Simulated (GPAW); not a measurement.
**A GW chain in GPAW: Li2HN (Imm2)**

Aim: the G0W0 gap of Li2HN (Imm2) on LDA, step by step.

Method: LDA and many-body steps on it, plane waves, in GPAW 26.7.0.

### Step 1. Starting point

The structure is orthorhombic, space group Imm2 (No. 44). The conventional cell has a = 3.546 Å, b = 5.415 Å, c = 3.455 Å, α = 90.00°, β = 90.00°, γ = 90.00°. Li has 1 H at 1.82 Å and 3 N at 2.11 to 2.14 Å nearest. Nearest to H lie 1 N at 1.03 Å and 2 Li at 1.82 Å. Nearest to N lie 1 H at 1.03 Å and 6 Li at 2.11 to 2.14 Å. Farther neighbours and most contacts between anions are not listed.

Coordinates:

```cif
data_structure
_symmetry_space_group_name_H-M 'P 1'
_symmetry_Int_Tables_number 1
_cell_length_a 3.6686
_cell_length_b 3.6686
_cell_length_c 3.6686
_cell_angle_alpha 122.192
_cell_angle_beta 84.880
_cell_angle_gamma 123.814
_cell_volume 33.17
loop_
_atom_site_label
_atom_site_type_symbol
_atom_site_fract_x
_atom_site_fract_y
_atom_site_fract_z
_atom_site_occupancy
Li1 Li 0.80591 0.52204 0.28387 1
Li2 Li 0.23816 0.52204 0.71613 1
H3 H 0.23749 0.23749 0.00000 1
N4 N 0.93844 0.93844 0.00000 1
```

The cell and positions are those that the Materials Project relaxed with its own functionals (PBE, PBE+U or r2SCAN), kept fixed.

### Step 2. Ground state

This step: GPAW 26.7.0; DFT, LDA, plane waves, PAW.

The ground-state density comes first.

The input, run.py:

```python
import json
import numpy as np
from gpaw.mpi import world
from ase import Atoms
from gpaw import GPAW, PW, FermiDirac

atoms = Atoms(['Li', 'Li', 'H', 'N'],
    cell=[[-1.7731950000, 2.7073750000, 1.7275710000],
      [1.7731950000, -2.7073750000, 1.7275710000],
      [1.7731950000, 2.7073750000, -1.7275710000]],
    scaled_positions=[[0.8059130000, 0.5220380000, 0.2838750000],
      [0.2381630000, 0.5220380000, 0.7161250000],
      [0.2374890000, 0.2374890000, 0.0000000000],
      [0.9384350000, 0.9384350000, 0.0000000000]],
    pbc=(True, True, True))
calc = GPAW(mode=PW(600),
    xc='LDA',
    kpts={'size': (10, 10, 10), 'gamma': True},
    occupations=FermiDirac(0.001),
    nbands=-8,
    convergence={'density': 1e-6, 'bands': -3},
    maxiter=100,
    txt='gs.txt')
atoms.calc = calc
res = {'energy': atoms.get_potential_energy()}
kpts = calc.get_ibz_k_points()
res['kpts'] = kpts
res['eigenvalues'] = [calc.get_eigenvalues(kpt=k) for k in range(len(kpts))]
res['n_electrons'] = calc.get_number_of_electrons()
calc.write('gs.gpw')

if world.rank == 0:
    with open('result.json', 'w') as f:
        json.dump(res, f, default=lambda x: x.tolist())
```

Command:

```sh
> mpirun -n 4 gpaw python run.py
```

The log of the run:

```text
__  _  _
 | _ |_)|_||  |
 |__||  | ||/\| - 26.7.0

Input parameters:
  mode=PW(ecut=600.0),
  convergence={'density': 1e-06, 'bands': -3},
  kpts=MonkhorstPack(size=(10, 10, 10), gamma=True),
  maxiter=100,
  nbands=-8,
  occupations=Occupations(name='fermi-dirac', width=0.001, fixmagmom=False),
  xc=XC(name='LDA')
  [... matrices ...]
Diagonalizing LCAO Hamiltonian
Converting LCAO to pw mode

       N
        Li

       H
            Li

Atoms  # Å, Bohr magnetons
|   | symbol |         x |        y |        z |    initial magnetic moments |
| 0 |     Li | -0.000000 | 1.537112 | 1.803715 | ( 0.0000,  0.0000,  0.0000) |
| 1 |     Li |  1.773195 | 1.170263 | 0.076144 | ( 0.0000,  0.0000,  0.0000) |
| 2 |      H | -0.000000 | 0.000000 | 0.820558 | ( 0.0000,  0.0000,  0.0000) |
| 3 |      N |  0.000000 | 0.000000 | 3.242426 | ( 0.0000,  0.0000,  0.0000) |

Unit cell  # Å
| periodic |         x |         y |         z |  lengths |     angles |
|      yes | -1.773195 |  2.707375 |  1.727571 | 3.668597 | 122.191906 |
|      yes |  1.773195 | -2.707375 |  1.727571 | 3.668597 |  84.879636 |
|      yes |  1.773195 |  2.707375 | -1.727571 | 3.668597 | 123.813512 |

Number of symmetries: 4
Symmetry operations  # r_c * U_cc + t_c -> r_c
|   | kind |            matrix            |
| 0 |  σ   |  1, 1, 1,  0, 0,-1,  0,-1, 0 |
| 1 |  E   |  1, 0, 0,  0, 1, 0,  0, 0, 1 |
| 2 |  C2  |  0, 1, 0,  1, 0, 0, -1,-1,-1 |
| 3 |  σ   |  0, 0,-1,  1, 1, 1, -1, 0, 0 |

BZ-sampling:
  Number of BZ points: 1000
  Number of IBZ points: 171

  Monkhorst-Pack size: [10, 10, 10]
  Monkhorst-Pack shift: [0.05, 0.05, 0.05]

K-points  # in reciprocal-cell coordinates
|     |                                coordinates |     weight |
|   0 | (  0.00000000,   0.00000000,   0.00000000) | 0.00100000 |
|   1 | (  0.10000000,  -0.10000000,  -0.10000000) | 0.00200000 |
|   2 | (  0.10000000,  -0.10000000,   0.00000000) | 0.00400000 |
|   3 | (  0.10000000,  -0.10000000,   0.10000000) | 0.00200000 |
|   4 | (  0.10000000,   0.00000000,  -0.10000000) | 0.00400000 |
|   5 | (  0.10000000,   0.00000000,   0.00000000) | 0.00400000 |
|   6 | (  0.10000000,   0.10000000,  -0.10000000) | 0.00200000 |
|   7 | (  0.20000000,  -0.20000000,  -0.20000000) | 0.00200000 |
|   8 | (  0.20000000,  -0.20000000,  -0.10000000) | 0.00400000 |
|   9 | (  0.20000000,  -0.20000000,   0.00000000) | 0.00400000 |
| ... |                                            |            |
| 170 | (  0.50000000,   0.50000000,   0.50000000) | 0.00100000 |

Plane wave coefficients: 1120
Cutoff: 600.0 eV

Spin-components: 1 (collinear spins)
Bands:           12
Projectors:      14
Spin-degeneracy: 2
Datatype:        complex128

  Storage: CPU
  Wave functions: 36_213_696 bytes (9_053_424 per core)
  Projectors: 72_427_392 bytes (18_106_848 per core)
  [... matrices ...]
Parallelization:
  kpt:    4
  domain: 1
  band:   1

Density:
  Valence electrons: 8.0
  Components: 1
  Grid points: [21 21 21]
  Charge: 0.0  # |e|

Potential:
  Grid points: [21 21 21]

species:
  Li:
    name:    Lithium
    Z:       3.0
    valence: 1
    core:    2
    charge:  0.0  # [|e|]
    compensation charges:
      type: gauss
      rc: 0.33  # [Å]
      lmax: 2
    cutoffs:
      filter: 1.91  # [Å]
      core: 2.55  # [Å]
    projectors
    | kind |    occ | energy [eV] | rcut [Å] |
    |   2s |  1.000 |      -2.874 |    1.058 |
    |   2p |  0.000 |      -1.126 |    1.058 |
    |    s |        |      24.338 |    1.058 |

    Using partial waves for Li as LCAO basis

  H:
    name:    Hydrogen
    Z:       1.0
    valence: 1
    core:    0
    charge:  0.0  # [|e|]
    compensation charges:
      type: gauss
      rc: 0.15  # [Å]
      lmax: 2
    cutoffs:
      filter: 0.85  # [Å]
      core: 0.53  # [Å]
    projectors
    | kind |    occ | energy [eV] | rcut [Å] |
    |   1s |  1.000 |      -6.353 |    0.476 |
    |    s |        |      20.858 |    0.476 |
    |    p |        |       0.000 |    0.476 |

    Using partial waves for H as LCAO basis

  N:
    name:    Nitrogen
    Z:       7.0
    valence: 5
    core:    2
    charge:  0.0  # [|e|]
    compensation charges:
      type: gauss
      rc: 0.18  # [Å]
      lmax: 2
    cutoffs:
      filter: 1.11  # [Å]
      core: 0.96  # [Å]
    projectors
    | kind |    occ | energy [eV] | rcut [Å] |
    |   2s |  2.000 |     -18.420 |    0.603 |
    |   2p |  3.000 |      -7.237 |    0.529 |
    |    s |        |       8.791 |    0.603 |
    |    p |        |      19.974 |    0.529 |
    |    d |        |       0.000 |    0.577 |

    Using partial waves for N as LCAO basis

Reference energy: -1882.220993  # eV

eigensolver:
  PPCG
  Converge bands: -3
  niter=2

density mixing:
  MSR1-Mixer
  Pratt-step length: 0.05
  Maximum mixing coefficient: 0.75
  Old densities: 10
  SVD Regularization: 0.005
  Good broyden scale: 1.0
  Trust region scale: 1.0
  Backstep threshold: 4.0
  History deletion threshold: 6.0
  Fourier metric: weight=20.0, sigma=0.015

occupation numbers:
  Fermi-Dirac:
    width: 0.0010  # eV

poisson solver:
  ecut: 4800.0  # eV

xc functional:
  name: None

Initialization done in: 1.459 s

convergence criteria:
- Maximum integral of absolute [dens]ity change: 1e-06 electrons / valence electron
- Maximum [total energy] change in last 3 cyles: 0.0005 eV / valence electron
- Maximum integral of absolute [eigenst]ate change: 4e-08 eV^2 / valence electron
maximum number of iterations: 100

SCF iterations
|iter     |     time |      energy | eigst |  dens |
|iter:   1|  |  -19.868652 | +1.19 |       |
|iter:   2|  |  -19.518061 | -0.98 | -0.62 |
|iter:   3|  |  -18.584290 | -0.84 | -0.67 |
|iter:   4|  |  -18.560670 | -2.64 | -1.21 |
|iter:   5|  |  -18.554425 | -3.11 | -1.52 |
|iter:   6|  |  -18.554425 | -4.84 | -2.61 |
|iter:   7|  |  -18.554434c| -5.84 | -3.03 |
|iter:   8|  |  -18.554435c| -7.16 | -3.77 |
|iter:   9|  |  -18.554435c| -8.17c| -4.78 |
|iter:  10|  |  -18.554435c| -9.10c| -5.37 |
|iter:  11|  |  -18.554435c|-10.02c| -6.17c|

Converged in 11 steps
SCF loop duration: 10.386 s (0.944 s/step)
Energy contributions relative to reference atoms: (reference = -1882.220993)
  [... matrices ...]
Energy contributions:
  Kinetic:          16.420749
  Coulomb:         -14.861616
  Zero:             -0.024763
  External:          0.000000
  Xc:              -20.088804
  Entropy:          -0.000000
  Spinorbit:         0.000000
  ----------------------------
  Free energy:     -18.554435
  Extrapolated:    -18.554435

dipole moment: (-5.070977, -8.349662, 10.889663)  # |e|*Ang

Fermi level: 1.935
Eigenvalues  # (at kpt = [0.000, 0.000, 0.000])
| band index |      eig [eV] | occ [0-2] |
|          0 |       -12.450 |     2.000 |
|          1 |        -1.376 |     2.000 |
|          2 |         1.488 |     2.000 |
|          3 |         1.522 |     2.000 |
|          4 |         4.339 |     0.000 |
|          5 |         8.494 |     0.000 |
|          6 |         9.692 |     0.000 |
|          7 |        10.027 |     0.000 |
|          8 |        14.491 |     0.000 |
|          9 |        14.686 |     0.000 |
|         10 |        16.023 |     0.000 |
|         11 |        16.977 |     0.000 |

Gap: 2.641 eV
Transition (v -> c):
  (s=0, k=0, n=3, [0.00, 0.00, 0.00]) -> (s=0, k=170, n=4, [0.50, 0.50, 0.50])
Direct/indirect transitions are different
Direct gap: 2.817 eV
Transition at: (s=0, k=0, n=3, [0.00, 0.00, 0.00])
# Writing to gs.gpw (mode='')
  [... matrices ...]
```

It took 14 s on 4 MPI ranks of Arm Neoverse V2, shared host; peak memory 0.67 GiB; 54 s of CPU time.

Numbers from this step:

* total energy: -18.55 eV
* gap: 2.641 eV
* k of the valence top: 0, 0, 0
* k of the conduction bottom: 0.5, 0.5, 0.5
* least direct gap: 2.817 eV

The gap is indirect, with the least direct gap 0.18 eV higher.

### Step 3. Bands along the symmetry lines

Levels along a band path, at the cheap level, show where the edges lie and whether the meshes to come will hold them.

The input, run.py:

```python
import json
import numpy as np
from gpaw.mpi import world
from gpaw import GPAW

path = [[0.000000, 0.000000, 0.000000],
    [0.062500, -0.062500, 0.062500],
    [0.125000, -0.125000, 0.125000],
    [0.187500, -0.187500, 0.187500],
    [0.250000, -0.250000, 0.250000],
    [0.312500, -0.312500, 0.312500],
    [0.375000, -0.375000, 0.375000],
    [0.437500, -0.437500, 0.437500],
    [0.500000, -0.500000, 0.500000],
    [0.482155, -0.482155, 0.517845],
    [0.464310, -0.464310, 0.535690],
    [0.446465, -0.446465, 0.553535],
    [0.428620, -0.428620, 0.571380],
    [0.410775, -0.410775, 0.589225],
    [0.392930, -0.392930, 0.607070],
    [0.375085, -0.375085, 0.624915],
    [0.357240, -0.357240, 0.642760],
    [-0.357240, 0.357240, 0.357240],
    [-0.312585, 0.312585, 0.312585],
    [-0.267930, 0.267930, 0.267930],
    [-0.223275, 0.223275, 0.223275],
    [-0.178620, 0.178620, 0.178620],
    [-0.133965, 0.133965, 0.133965],
    [-0.089310, 0.089310, 0.089310],
    [-0.044655, 0.044655, 0.044655],
    [0.000000, 0.000000, 0.000000],
    [0.043974, 0.043974, -0.043974],
    [0.087948, 0.087948, -0.087948],
    [0.131922, 0.131922, -0.131922],
    [0.175896, 0.175896, -0.175896],
    [0.219870, 0.219870, -0.219870],
    [0.263844, 0.263844, -0.263844],
    [0.307818, 0.307818, -0.307818],
    [0.351792, 0.351792, -0.351792],
    [0.648208, -0.351792, 0.351792],
    [0.629682, -0.370318, 0.370318],
    [0.611156, -0.388844, 0.388844],
    [0.592630, -0.407370, 0.407370],
    [0.574104, -0.425896, 0.425896],
    [0.555578, -0.444422, 0.444422],
    [0.537052, -0.462948, 0.462948],
    [0.518526, -0.481474, 0.481474],
    [0.500000, -0.500000, 0.500000],
    [0.000000, 0.000000, 0.000000],
    [0.000000, 0.062500, 0.000000],
    [0.000000, 0.125000, 0.000000],
    [0.000000, 0.187500, 0.000000],
    [0.000000, 0.250000, 0.000000],
    [0.000000, 0.312500, 0.000000],
    [0.000000, 0.375000, 0.000000],
    [0.000000, 0.437500, 0.000000],
    [0.000000, 0.500000, 0.000000],
    [0.031250, 0.468750, 0.031250],
    [0.062500, 0.437500, 0.062500],
    [0.093750, 0.406250, 0.093750],
    [0.125000, 0.375000, 0.125000],
    [0.156250, 0.343750, 0.156250],
    [0.187500, 0.312500, 0.187500],
    [0.218750, 0.281250, 0.218750],
    [0.250000, 0.250000, 0.250000],
    [0.281250, 0.218750, 0.218750],
    [0.312500, 0.187500, 0.187500],
    [0.343750, 0.156250, 0.156250],
    [0.375000, 0.125000, 0.125000],
    [0.406250, 0.093750, 0.093750],
    [0.437500, 0.062500, 0.062500],
    [0.468750, 0.031250, 0.031250],
    [0.500000, 0.000000, 0.000000],
    [0.437500, 0.000000, 0.000000],
    [0.375000, 0.000000, 0.000000],
    [0.312500, 0.000000, 0.000000],
    [0.250000, 0.000000, 0.000000],
    [0.187500, 0.000000, 0.000000],
    [0.125000, 0.000000, 0.000000],
    [0.062500, 0.000000, 0.000000],
    [0.000000, 0.000000, 0.000000],
    [0.000000, 0.000000, 0.062500],
    [0.000000, 0.000000, 0.125000],
    [0.000000, 0.000000, 0.187500],
    [0.000000, 0.000000, 0.250000],
    [0.000000, 0.000000, 0.312500],
    [0.000000, 0.000000, 0.375000],
    [0.000000, 0.000000, 0.437500],
    [0.000000, 0.000000, 0.500000],
    [0.031250, 0.031250, 0.468750],
    [0.062500, 0.062500, 0.437500],
    [0.093750, 0.093750, 0.406250],
    [0.125000, 0.125000, 0.375000],
    [0.156250, 0.156250, 0.343750],
    [0.187500, 0.187500, 0.312500],
    [0.218750, 0.218750, 0.281250],
    [0.250000, 0.250000, 0.250000]]
calc = GPAW('gs.gpw').fixed_density(kpts=path,
    symmetry='off',
    nbands=14,
    convergence={'bands': 10},
    txt='bands.txt')
res = {}
kpts = calc.get_ibz_k_points()
res['kpts'] = kpts
res['eigenvalues'] = [calc.get_eigenvalues(kpt=k) for k in range(len(kpts))]
res['n_electrons'] = calc.get_number_of_electrons()

if world.rank == 0:
    with open('result.json', 'w') as f:
        json.dump(res, f, default=lambda x: x.tolist())
```

Command:

```sh
> mpirun -n 4 gpaw python run.py
```

The log of the run:

```text
Diagonalizing LCAO Hamiltonian
Converting LCAO to pw mode
convergence criteria:
- Maximum integral of absolute [eigenst]ate change: 4e-08 eV^2 / valence electron
maximum number of iterations: 100

SCF iterations
|iter     |     time |      energy | eigst |  dens |
|iter:   1|  |             | +1.52 |       |
|iter:   2|  |             | -0.51 |       |
|iter:   3|  |             | -2.33 |       |
|iter:   4|  |             | -4.11 |       |
|iter:   5|  |             | -5.48 |       |
|iter:   6|  |             | -7.06 |       |
|iter:   7|  |             | -8.05c|       |
SCF steps: 7
  __  _  _
 | _ |_)|_||  |
 |__||  | ||/\| - 26.7.0

Input parameters:
  mode=PW(ecut=600.0),
  convergence={'bands': 10},
  gpts=array([21, 21, 21]),
  kpts=KPoints(kpts=array([[ 0.      ,  0.      ,  0.      ],
         [ 0.0625  , -0.0625  ,  0.0625  ],
         [ 0.125   , -0.125   ,  0.125   ],
         [ 0.1875  , -0.1875  ,  0.1875  ],
[...]
[ 0.482155, -0.482155,  0.517845],
[...]
[ 0.446465, -0.446465,  0.553535],
[...]
[ 0.410775, -0.410775,  0.589225],
[...]
[-0.35724 ,  0.35724 ,  0.35724 ],
         [-0.312585,  0.312585,  0.312585],
         [-0.26793 ,  0.26793 ,  0.26793 ],
         [-0.223275,  0.223275,  0.223275],
         [-0.17862 ,  0.17862 ,  0.17862 ],
         [-0.133965,  0.133965,  0.133965],
         [-0.08931 ,  0.08931 ,  0.08931 ],
         [-0.044655,  0.044655,  0.044655],
[...]
[ 0.537052, -0.462948,  0.462948],
         [ 0.518526, -0.481474,  0.481474],
[...]
[ 0.1875  ,  0.1875  ,  0.3125  ],
         [ 0.21875 ,  0.21875 ,  0.28125 ],
         [ 0.25    ,  0.25    ,  0.25    ]])),
  maxiter=100,
  nbands=14,
  occupations=Occupations(name='fermi-dirac', width=0.001, fixmagmom=False),
  parallel={},
  symmetry=Symmetry(point_group=False, time_reversal=False),
  xc=XC(name='LDA')
```

Run time: 6.4 s. Hardware: 4 MPI ranks; peak memory 0.68 GiB; 25 s of CPU time.

This step gave:

- gap: 2.640 eV
- k of the valence top: 0.044, 0.044, -0.044
- k of the conduction bottom: 0.5, -0.5, 0.5
- least direct gap: 2.817 eV

The gap is 2.640 eV, −0.002 eV from the run before at this level.

Electronic bands along the path, in eV, zero at the top of the highest filled band; v1 is the highest filled band, c1 the lowest empty one:

```csv
point,v4,v3,v2,v1,c1,c2,c3,c4
Γ,-13.97,-2.90,-0.04,0.00,2.82,6.97,8.17,8.50
halfway,-13.82,-3.29,-1.32,-0.74,3.46,7.66,8.69,9.49
X,-13.67,-3.64,-2.07,-1.33,2.64,8.39,10.16,10.88
halfway,-13.66,-3.57,-2.02,-1.65,3.08,8.50,10.09,10.36
F0,-13.66,-3.38,-2.17,-1.87,3.95,7.82,9.84,10.32
jump to Σ0,-13.66,-3.38,-2.17,-1.87,3.95,7.82,9.84,10.32
halfway,-13.81,-2.94,-1.79,-0.93,4.29,6.68,8.42,10.60
Γ,-13.97,-2.90,-0.04,0.00,2.82,6.97,8.17,8.50
halfway,-13.61,-4.98,-0.66,-0.10,4.55,7.71,8.51,9.70
Λ0,-13.48,-5.08,-1.73,-0.89,4.71,8.33,9.18,10.34
jump to G0,-13.48,-5.08,-1.73,-0.89,4.71,8.33,9.18,10.34
halfway,-13.61,-4.17,-1.98,-1.21,3.39,8.52,9.88,10.50
X,-13.67,-3.64,-2.07,-1.33,2.64,8.39,10.16,10.88
jump to Γ,-13.97,-2.90,-0.04,0.00,2.82,6.97,8.17,8.50
halfway,-13.69,-4.17,-0.95,-0.74,4.03,7.94,8.05,9.81
R,-13.38,-5.06,-1.46,-1.37,2.86,8.46,9.66,11.18
halfway,-13.38,-5.06,-1.71,-1.31,3.61,7.80,9.81,10.48
W,-13.37,-5.06,-1.89,-1.30,4.77,6.57,10.05,10.14
halfway,-13.40,-5.37,-1.38,-0.88,5.44,6.26,9.63,10.15
S,-13.44,-5.62,-0.95,-0.33,6.04,6.48,8.51,8.94
halfway,-13.73,-4.40,-0.57,-0.18,4.38,7.35,8.35,8.96
Γ,-13.97,-2.90,-0.04,0.00,2.82,6.97,8.17,8.50
halfway,-13.85,-2.99,-1.63,-0.41,3.90,7.29,8.28,8.99
T,-13.72,-3.04,-2.81,-0.72,4.86,7.47,7.59,8.80
halfway,-13.55,-4.16,-2.48,-0.88,5.66,6.19,8.36,10.15
W,-13.37,-5.06,-1.89,-1.30,4.77,6.57,10.05,10.14
```

The electronic bands as a text plot (rows in eV, shown from -8.0 to 8.6 only; labels by their first letter):

```
    8.3 |+++ +++++   +++++++++++++++ +++++      ++ ++++++++   +
    7.6 |  ++             +++       ++    +        ++    +++++
    6.9 |++       +  +++++         +       +     ++  ++++   ++
    6.2 |          ++                       +++++             +++
    5.5 |                    ++               +  ++          ++
    4.8 |          ++       +  +            ++            +++  ++
    4.1 |         +  +     +        ++     +       ++    +
    3.4 | +++    +    +   +     +     ++  +             +
    2.7 |+   ++++      +++       +++    ++           +++
    2.1 |
    1.4 |
    0.7 |
    0.0 |**           *******      *             ********
   -0.7 | ***        **    *****    ***       *******    ******
   -1.4 |   ***** ***        ******   *********         **     **
   -2.1 |    *********          ***        **                  **
   -2.8 |**        *******         *                 **********
   -3.5 |  ********       *      ** *                        *
   -4.2 |                  *    *    *             **         *
   -4.9 |                      *      ********                 **
   -5.6 |                   ***               *****
   -6.3 |
   -7.0 |
   -7.7 |
         Γ     XF|Σ     Γ     Λ|GX|Γ     R  W   S     Γ     T   W
```

### Step 4. Empty states on the mesh, 4×4×4 mesh, 121 bands

The sums over transitions need many empty states on a uniform mesh; this step solves for them.

The input, run.py:

```python
import json
import numpy as np
from gpaw.mpi import world
from gpaw import GPAW

calc = GPAW('gs.gpw').fixed_density(kpts={'size': (4, 4, 4), 'gamma': True},
    parallel={'domain': 1, 'band': 1},
    txt='nscf.txt')
calc.diagonalize_full_hamiltonian(nbands=121)
calc.write('full.gpw', mode='all')
res = {}
kpts = calc.get_ibz_k_points()
res['kpts'] = kpts
res['eigenvalues'] = [calc.get_eigenvalues(kpt=k) for k in range(len(kpts))]
res['n_electrons'] = calc.get_number_of_electrons()

if world.rank == 0:
    with open('result.json', 'w') as f:
        json.dump(res, f, default=lambda x: x.tolist())
```

Command:

```sh
> mpirun -n 4 gpaw python run.py
```

The log of the run:

```text
Diagonalizing LCAO Hamiltonian
Converting LCAO to pw mode
convergence criteria:
- Maximum integral of absolute [eigenst]ate change: 4e-08 eV^2 / valence electron
maximum number of iterations: 100

SCF iterations
|iter     |     time |      energy | eigst |  dens |
|iter:   1|  |             | +1.24 |       |
|iter:   2|  |             | -1.06 |       |
|iter:   3|  |             | -2.75 |       |
|iter:   4|  |             | -4.54 |       |
|iter:   5|  |             | -5.99 |       |
|iter:   6|  |             | -7.57c|       |
SCF steps: 6
  __  _  _
 | _ |_)|_||  |
 |__||  | ||/\| - 26.7.0

Input parameters:
  mode=PW(ecut=600.0),
  convergence={'density': 1e-06, 'bands': -3},
  gpts=array([21, 21, 21]),
  kpts=MonkhorstPack(size=(4, 4, 4), gamma=True),
  maxiter=100,
  nbands=12,
  occupations=Occupations(name='fermi-dirac', width=0.001, fixmagmom=False),
  parallel={'domain': 1, 'band': 1},
  xc=XC(name='LDA')
Matrix size: 1112x1112
# Writing to full.gpw (mode='all')
  [... matrices ...]

timing:  # [seconds]
  Total: 6.815  # ━━━━━━━━━━━━━━━━━━━━━━━━━━━━━━━━━━━━━━━━━━━━━━━━━━━━━━━━━━━
```

It took 9.8 s on 4 MPI ranks; peak memory 1.1 GiB; 39 s of CPU time.

This step gave:

```yaml
gap: 2.641 eV
k_of_the_valence_top: 0, 0, 0
k_of_the_conduction_bottom: 0.5, 0.5, 0.5
least_direct_gap: 2.817 eV
k_points_computed: 18
lowest_point_of_the_top_converged_band_above_the_valence_top: 122.3728 eV
```

On this mesh the gap is 2.641 eV.

[end of part 1 of 2]

[Paths, hosts, dates, memory and timing lines, banners, echoed tables and standing remarks are left out of the program output.]

[Logs are printed without paths, hosts, clocks, repeated set-up lines and the standing remarks that a program may print on its own settings, such as how far it seeks lower states.]

[Runs of the session that timed out or met a known fault of the program may be left out.]

[Hosts, paths, dates, database ids (printed as entryN), source tags and the programs' standing remarks are cut or masked in the printed files.]
